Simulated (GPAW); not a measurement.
## Core-hole calculation of the Cl K edge in Cd2P3Cl (C2/c)

What does one-electron theory with a core hole give for the Cl K edge of Cd2P3Cl (C2/c)?

Method: X-ray absorption from dipole matrix elements to empty bands, plane-wave PAW LDA, in GPAW 26.7.0.

## 1. The starting structure

Symmetry: C2/c, No. 15, monoclinic system. Conventional cell: a = 8.036 Å, b = 9.060 Å, c = 7.594 Å, α = 90.00°, β = 100.57°, γ = 90.00°. Nearest to Cd lie 3 P at 2.54 to 2.65 Å and 1 Cl at 2.72 Å. Nearest to Cl lie 2 Cd at 2.72 Å. P has 2 P at 2.19 Å and 2 Cd at 2.54 Å nearest. P has 2 P at 2.18 to 2.19 Å and 2 Cd at 2.57 to 2.65 Å nearest. Farther neighbours and most contacts between anions are not listed.

## 2. The field without a hole

The ground state comes first: it tells whether the system has a gap, which decides how the excited electron is treated.

scf.py reads:

```python
import numpy as np
from ase import Atoms
from ase.parallel import parprint, paropen
from gpaw import GPAW, PW, FermiDirac, Mixer, MixerDif, setup_paths
from gpaw.test import gen
setup_paths.insert(0, '.')
gen('Cl', name='nch1s', xcname='LDA', corehole=(1, 0, 0), write_xml=True)
from gpaw.mpi import world
world.barrier()

atoms = Atoms('Cd4Cl2P6',
    cell=[[4.01822625, -4.53008193, 0],
     [4.01822625, 4.53008193, 0],
     [-1.39253237, 0, 7.46562202]],
    scaled_positions=[[0.8951623, 0.591458, 0.78676281],
     [0.408542, 0.1048377, 0.71323719],
     [0.1048377, 0.408542, 0.21323719],
     [0.591458, 0.8951623, 0.28676281],
     [0.86393016, 0.13606984, 0.75],
     [0.13606984, 0.86393016, 0.25],
     [0.3047372, 0.6952628, 0.75],
     [0.6952628, 0.3047372, 0.25],
     [0.33865377, 0.43066318, 0.53481409],
     [0.56933682, 0.66134623, 0.96518591],
     [0.66134623, 0.56933682, 0.46518591],
     [0.43066318, 0.33865377, 0.03481409]],
    pbc=True)
atoms.calc = calc = GPAW(legacy_gpaw=True, mode=PW(430, force_complex_dtype=True), xc='LDA', setups={4: 'nch1s'},
    kpts={'size': (3, 3, 3), 'gamma': True}, occupations=FermiDirac(0.05),
    charge=0, mixer=Mixer(0.1, 5, 50), maxiter=150,
    convergence={'density': 0.0001, 'eigenstates': 1e-6}, txt='scf.txt')
energy = atoms.get_potential_energy() + calc.get_reference_energy()
ef = calc.get_fermi_level()
out = dict(energy=energy, fermi=ef, forces=atoms.get_forces().tolist())
parprint(f'all-electron energy {energy:.4f} eV, Fermi level {ef:.4f} eV')
ev = np.array([[calc.get_eigenvalues(k, s) for k in range(len(calc.get_ibz_k_points()))] for s in range(calc.get_number_of_spins())])
out['homo'], out['lumo'], out['counts'] = ev[ev < ef].max(), ev[ev > ef].min(), sorted(set((ev < ef).sum((0, 2)).tolist()))
out['filled'] = (ev[:, 0] < ef).sum(1).tolist()
import json
with paropen('out.json', 'w') as f:
    json.dump(out, f)
```

Started as:

```
OMP_NUM_THREADS=1 mpirun -n 4 gpaw python scf.py
```

Numbers of over 12 decimals in the logs are rounded to 6 here.

Log:

```text
Input parameters:
  convergence: {density: 0.0001,
                eigenstates: 1e-06}
  kpts: {gamma: True,
         size: (3, 3, 3)}
  maxiter: 150
  mixer: {backend: pulay,
          beta: 0.1,
          method: separate,
          nmaxold: 5,
          weight: 50}
  mode: {ecut: 430.0,
         force_complex_dtype: True,
         name: pw}
  occupations: {fixmagmom: False,
                name: fermi-dirac,
                width: 0.05}
  setups: {4: nch1s}

Initialize ...

[... PAW data sets ...]

Reference energy: -688817.760722  # eV

Spin-paired calculation

[... convergence settings ...]
Symmetries present (total): 1
  [... symmetry matrices ...]

27 k-points: 3 x 3 x 3 Monkhorst-Pack grid
14 k-points in the irreducible part of the Brillouin zone
       k-points in crystal coordinates                weights
   0:     0.00000000    0.00000000    0.00000000          1/27
   1:     0.00000000    0.00000000    0.33333333          2/27
   2:     0.00000000    0.33333333   -0.33333333          2/27
   3:     0.00000000    0.33333333    0.00000000          2/27
   4:     0.00000000    0.33333333    0.33333333          2/27
   5:     0.33333333   -0.33333333   -0.33333333          2/27
   6:     0.33333333   -0.33333333    0.00000000          2/27
   7:     0.33333333   -0.33333333    0.33333333          2/27
   8:     0.33333333    0.00000000   -0.33333333          2/27
   9:     0.33333333    0.00000000    0.00000000          2/27
          ...
  13:     0.33333333    0.33333333    0.33333333          2/27

Wave functions: Plane wave expansion
  Cutoff energy: 430.000 eV
  Number of coefficients (min, max): 5485, 5519
  Pulay-stress correction: 0.000000 eV/Ang^3 (de/decut=0.000000)
  Using FFTW library
  Wavefunction extrapolation:
    Improved wavefunction reuse through dual PAW basis

Occupation numbers: Fermi-Dirac:
  width: 0.0500  # eV

Eigensolver
   Davidson(niter=2)

Densities:
  Coarse grid: 30*30*40 grid
  Fine grid: 60*60*80 grid
  Total Charge: 0.000000

Density mixing:
  Method: separate
  Backend: pulay
  Linear mixing parameter: 0.1
  old densities: 5
  Width of damping distribution: 1.1
  Damping of long wavelength oscillations: 50

[... Hamiltonian set-up ...]
Number of atoms: 12
Number of atomic orbitals: 68
Number of bands in calculation: 60
Number of valence electrons: 92
Bands to converge: occupied

... initialized

Initializing position-dependent things.

Density initialized from atomic densities
Creating initial wave functions:
  60 bands from LCAO basis set

                P
               P
                  Cd
         Cd  P
            Cl    Cl
                 P   Cd
            Cd
               P
              P

Atomic positions and initial magnetic moments

Positions:
   0 Cd     4.877984   -1.375805    5.873674    ( 0.0000,  0.0000,  0.0000)
   1 Cd     1.069670   -1.375805    5.324759    ( 0.0000,  0.0000,  0.0000)
   2 Cd     1.765936    1.375805    1.591948    ( 0.0000,  0.0000,  0.0000)
   3 Cd     5.574250    1.375805    2.140863    ( 0.0000,  0.0000,  0.0000)
   4 Cl     2.973827   -3.297267    5.599217    ( 0.0000,  0.0000,  0.0000)
   5 Cl     3.670093    3.297267    1.866406    ( 0.0000,  0.0000,  0.0000)
   6 P      2.973827    1.769113    5.599217    ( 0.0000,  0.0000,  0.0000)
   7 P      3.670093   -1.769113    1.866406    ( 0.0000,  0.0000,  0.0000)
   8 P      2.346544    0.416810    3.992720    ( 0.0000,  0.0000,  0.0000)
   9 P      3.601110    0.416810    7.205713    ( 0.0000,  0.0000,  0.0000)
  10 P      4.297376   -0.416810    3.472902    ( 0.0000,  0.0000,  0.0000)
  11 P      3.042810   -0.416810    0.259909    ( 0.0000,  0.0000,  0.0000)

Unit cell:
           periodic     x           y           z      points  spacing
  1. axis:    yes    4.018226   -4.530082    0.000000    30     0.1985
  2. axis:    yes    4.018226    4.530082    0.000000    30     0.1985
  3. axis:    yes   -1.392532    0.000000    7.465622    40     0.1866

  Lengths:   6.055393   6.055393   7.594383
  Angles:   96.988838  96.988838  96.853332

Effective grid spacing dv^(1/3) = 0.1962

iter:   1   -53.210475
iter:   2   -52.490953   -1.49  -1.15
iter:   3   -51.334723   -1.35  -1.21
iter:   4   -51.285694   -3.24  -1.50
iter:   5   -51.282518   -2.49  -1.56
iter:   6   -51.216814   -2.88  -2.20
iter:   7   -51.213605   -3.62  -2.41
iter:   8   -51.213789c  -5.08  -2.89
iter:   9   -51.213119c  -4.62  -2.95
iter:  10   -51.212996c  -5.21  -3.27
iter:  11   -51.212985c  -6.49c -3.55
iter:  12   -51.212984c  -6.14c -3.63
iter:  13   -51.212974c  -6.63c -3.76
iter:  14   -51.212975c  -7.35c -4.05c

Converged after 14 iterations.

Dipole moment: (0.000000, 0.000000, -0.000000) |e|*Ang

Energy contributions relative to reference atoms: (reference = -688817.760722)

Kinetic:        +63.331296
Potential:      -57.427282
External:        +0.000000
XC:             -57.495713
Entropy (-ST):   -0.000002
Local:           +0.378725
SIC:             +0.000000
--------------------------
Free energy:    -51.212976
Extrapolated:   -51.212975

Showing only first 2 kpts
 Kpt  Band  Eigenvalues  Occupancy
  0    44      3.37399    2.00000
  0    45      3.73079    2.00000
  0    46      6.07538    0.00000
  0    47      6.86788    0.00000

  1    44      3.60605    2.00000
  1    45      3.78489    2.00000
  1    46      6.34775    0.00000
  1    47      6.51793    0.00000

Fermi level: 4.84686

Gap: 1.168 eV
Transition (v -> c):
  (s=0, k=11, n=45, [0.33, 0.33, -0.33]) -> (s=0, k=6, n=46, [0.33, -0.33, 0.00])
Direct/indirect transitions are different
Direct gap: 1.529 eV
Transition at: (s=0, k=6, n=45, [0.33, -0.33, 0.00])

Forces in eV/Ang:
  0 Cd   -0.08670   -0.03694   -0.09074
  1 Cd    0.08670   -0.03694    0.09074
  2 Cd    0.08670    0.03694    0.09074
  3 Cd   -0.08670    0.03694   -0.09074
  4 Cl   -0.00000    0.20487    0.00000
  5 Cl   -0.00000   -0.20487   -0.00000
  6 P     0.00000    0.31243    0.00000
  7 P     0.00000   -0.31243    0.00000
  8 P    -0.23793   -0.12171   -0.13565
  9 P     0.23793   -0.12171    0.13565
 10 P     0.23793    0.12171    0.13565
 11 P    -0.23793    0.12171   -0.13565
Scalar-relativistic atomic LDA calculation for Cl (Chlorine, Z=17)
Core hole in 1s state (1s occupation: 2.0)
450 radial gridpoints.
|------------------------------------------------|
|------------------------------------------------|
[... the atom generator's iteration count ...]

Energy contributions:
-------------------------
Kinetic:     +461.711596
XC:           -26.712365
Potential:   -895.068763
-------------------------
Total:       -460.069532

state      eigenvalue         ekin         rmax
-----------------------------------------------
1s^2.0 :  -100.742161   137.761138        0.060
2s^2.0 :    -9.249220    21.499282        0.363
2p^6.0 :    -7.042117    20.643037        0.301
3s^2.0 :    -0.760282     3.449200        1.278
3p^5.0 :    -0.319739     2.486826        1.424
-----------------------------------------------
(units: Bohr and Hartree)

Generating PAW setup
Kinetic energy of the core from tauc = 443.785911
Cutoffs:
rc(s)=1.500
rc(p)=1.500
rc(d)=1.500
rc(vbar)=1.350
rc(comp)=1.500
rc(nct)=1.500

Kinetic energy of the core states: 442.379064
Charge: 0.0
Core electrons: 10.0
Valence electrons: 7.0
Pseudo-core charge: 0.174518
Shape function alpha=4.444
Pseudo-electron charge 7.502891
state    eigenvalue         norm
--------------------------------
3s(2) :    -0.760282     1.143215
*s    :     0.239718
3p(5) :    -0.319739     1.008389
*p    :     0.680261
*d    :     0.000000
--------------------------------

Diagonalizing with gridspacing h=0.050

state   all-electron     PAW
-------------------------------
3s:      -0.760282    -0.760987
3p:      -0.319739    -0.320416
*d:                    0.046341
*f:                    0.076040
-------------------------------
all-electron energy -688868.9737 eV, Fermi level 4.8469 eV
```

It took 27 s on 4 MPI ranks of Intel Xeon Platinum 8375C at 2.90GHz (Ice Lake), shared host; peak memory 0.28 GiB; 1.8 min of CPU time.

The mesh shows a gap of 1.17 eV, so the hole is first treated in a charged cell, without the excited electron.

## 3. Reference energy of the cell

The photon energy needs a difference of total energies, so the cell and mesh of the coming hole run are first run without a hole.

Edit scf.py of step 2 so:

```diff
@@ -28,3 +28,3 @@
 atoms.calc = calc = GPAW(legacy_gpaw=True, mode=PW(430, force_complex_dtype=True), xc='LDA', setups={4: 'nch1s'},
-    kpts={'size': (3, 3, 3), 'gamma': True}, occupations=FermiDirac(0.05),
+    kpts={'size': (3, 3, 2), 'gamma': True}, occupations=FermiDirac(0.02),
     charge=0, mixer=Mixer(0.1, 5, 50), maxiter=150,
```

Log:

```text
Input parameters:
  convergence: {density: 0.0001,
                eigenstates: 1e-06}
  kpts: {gamma: True,
         size: (3, 3, 2)}
  maxiter: 150
  mixer: {backend: pulay,
          beta: 0.1,
          method: separate,
          nmaxold: 5,
          weight: 50}
  mode: {ecut: 430.0,
         force_complex_dtype: True,
         name: pw}
  occupations: {fixmagmom: False,
                name: fermi-dirac,
[...]
3s(2) :    -0.760282     1.143215
*s    :     0.239718
3p(5) :    -0.319739     1.008389
*p    :     0.680261
*d    :     0.000000
--------------------------------

Diagonalizing with gridspacing h=0.050

state   all-electron     PAW
-------------------------------
3s:      -0.760282    -0.760987
3p:      -0.319739    -0.320416
*d:                    0.046341
*f:                    0.076040
-------------------------------
all-electron energy -688869.0141 eV, Fermi level 4.5858 eV
[key lines of the parts left out:]
Converged after 14 iterations.
Dipole moment: (0.000000, 0.000000, -0.000000) |e|*Ang
Free energy:    -51.253382
Fermi level: 4.58578
```

It took 20 s on 4 MPI ranks; peak memory 0.24 GiB; 81 s of CPU time.

Reference energy: -688869.014 eV with the cores included.

[end of part 1 of 2]

[Banner, clock and machine lines of the logs are left out without a mark of their own.]

[Logs are printed without paths, hosts, clocks, repeated set-up lines and the standing remarks that a program may print on its own settings, such as how far it seeks lower states.]

[Hosts, paths, dates, database ids (printed as entryN), source tags and the programs' standing remarks are cut or masked in the printed files.]

[Lists of maxima count a maximum above −3 eV only where it reaches 4 % of the highest in the window and stands out from its surroundings by 2 % of it (1.5 % where it reaches 55 %); shoulders and weaker maxima are passed over, and of the rest the first, up to two pre-edge ones and the few strongest are named.]
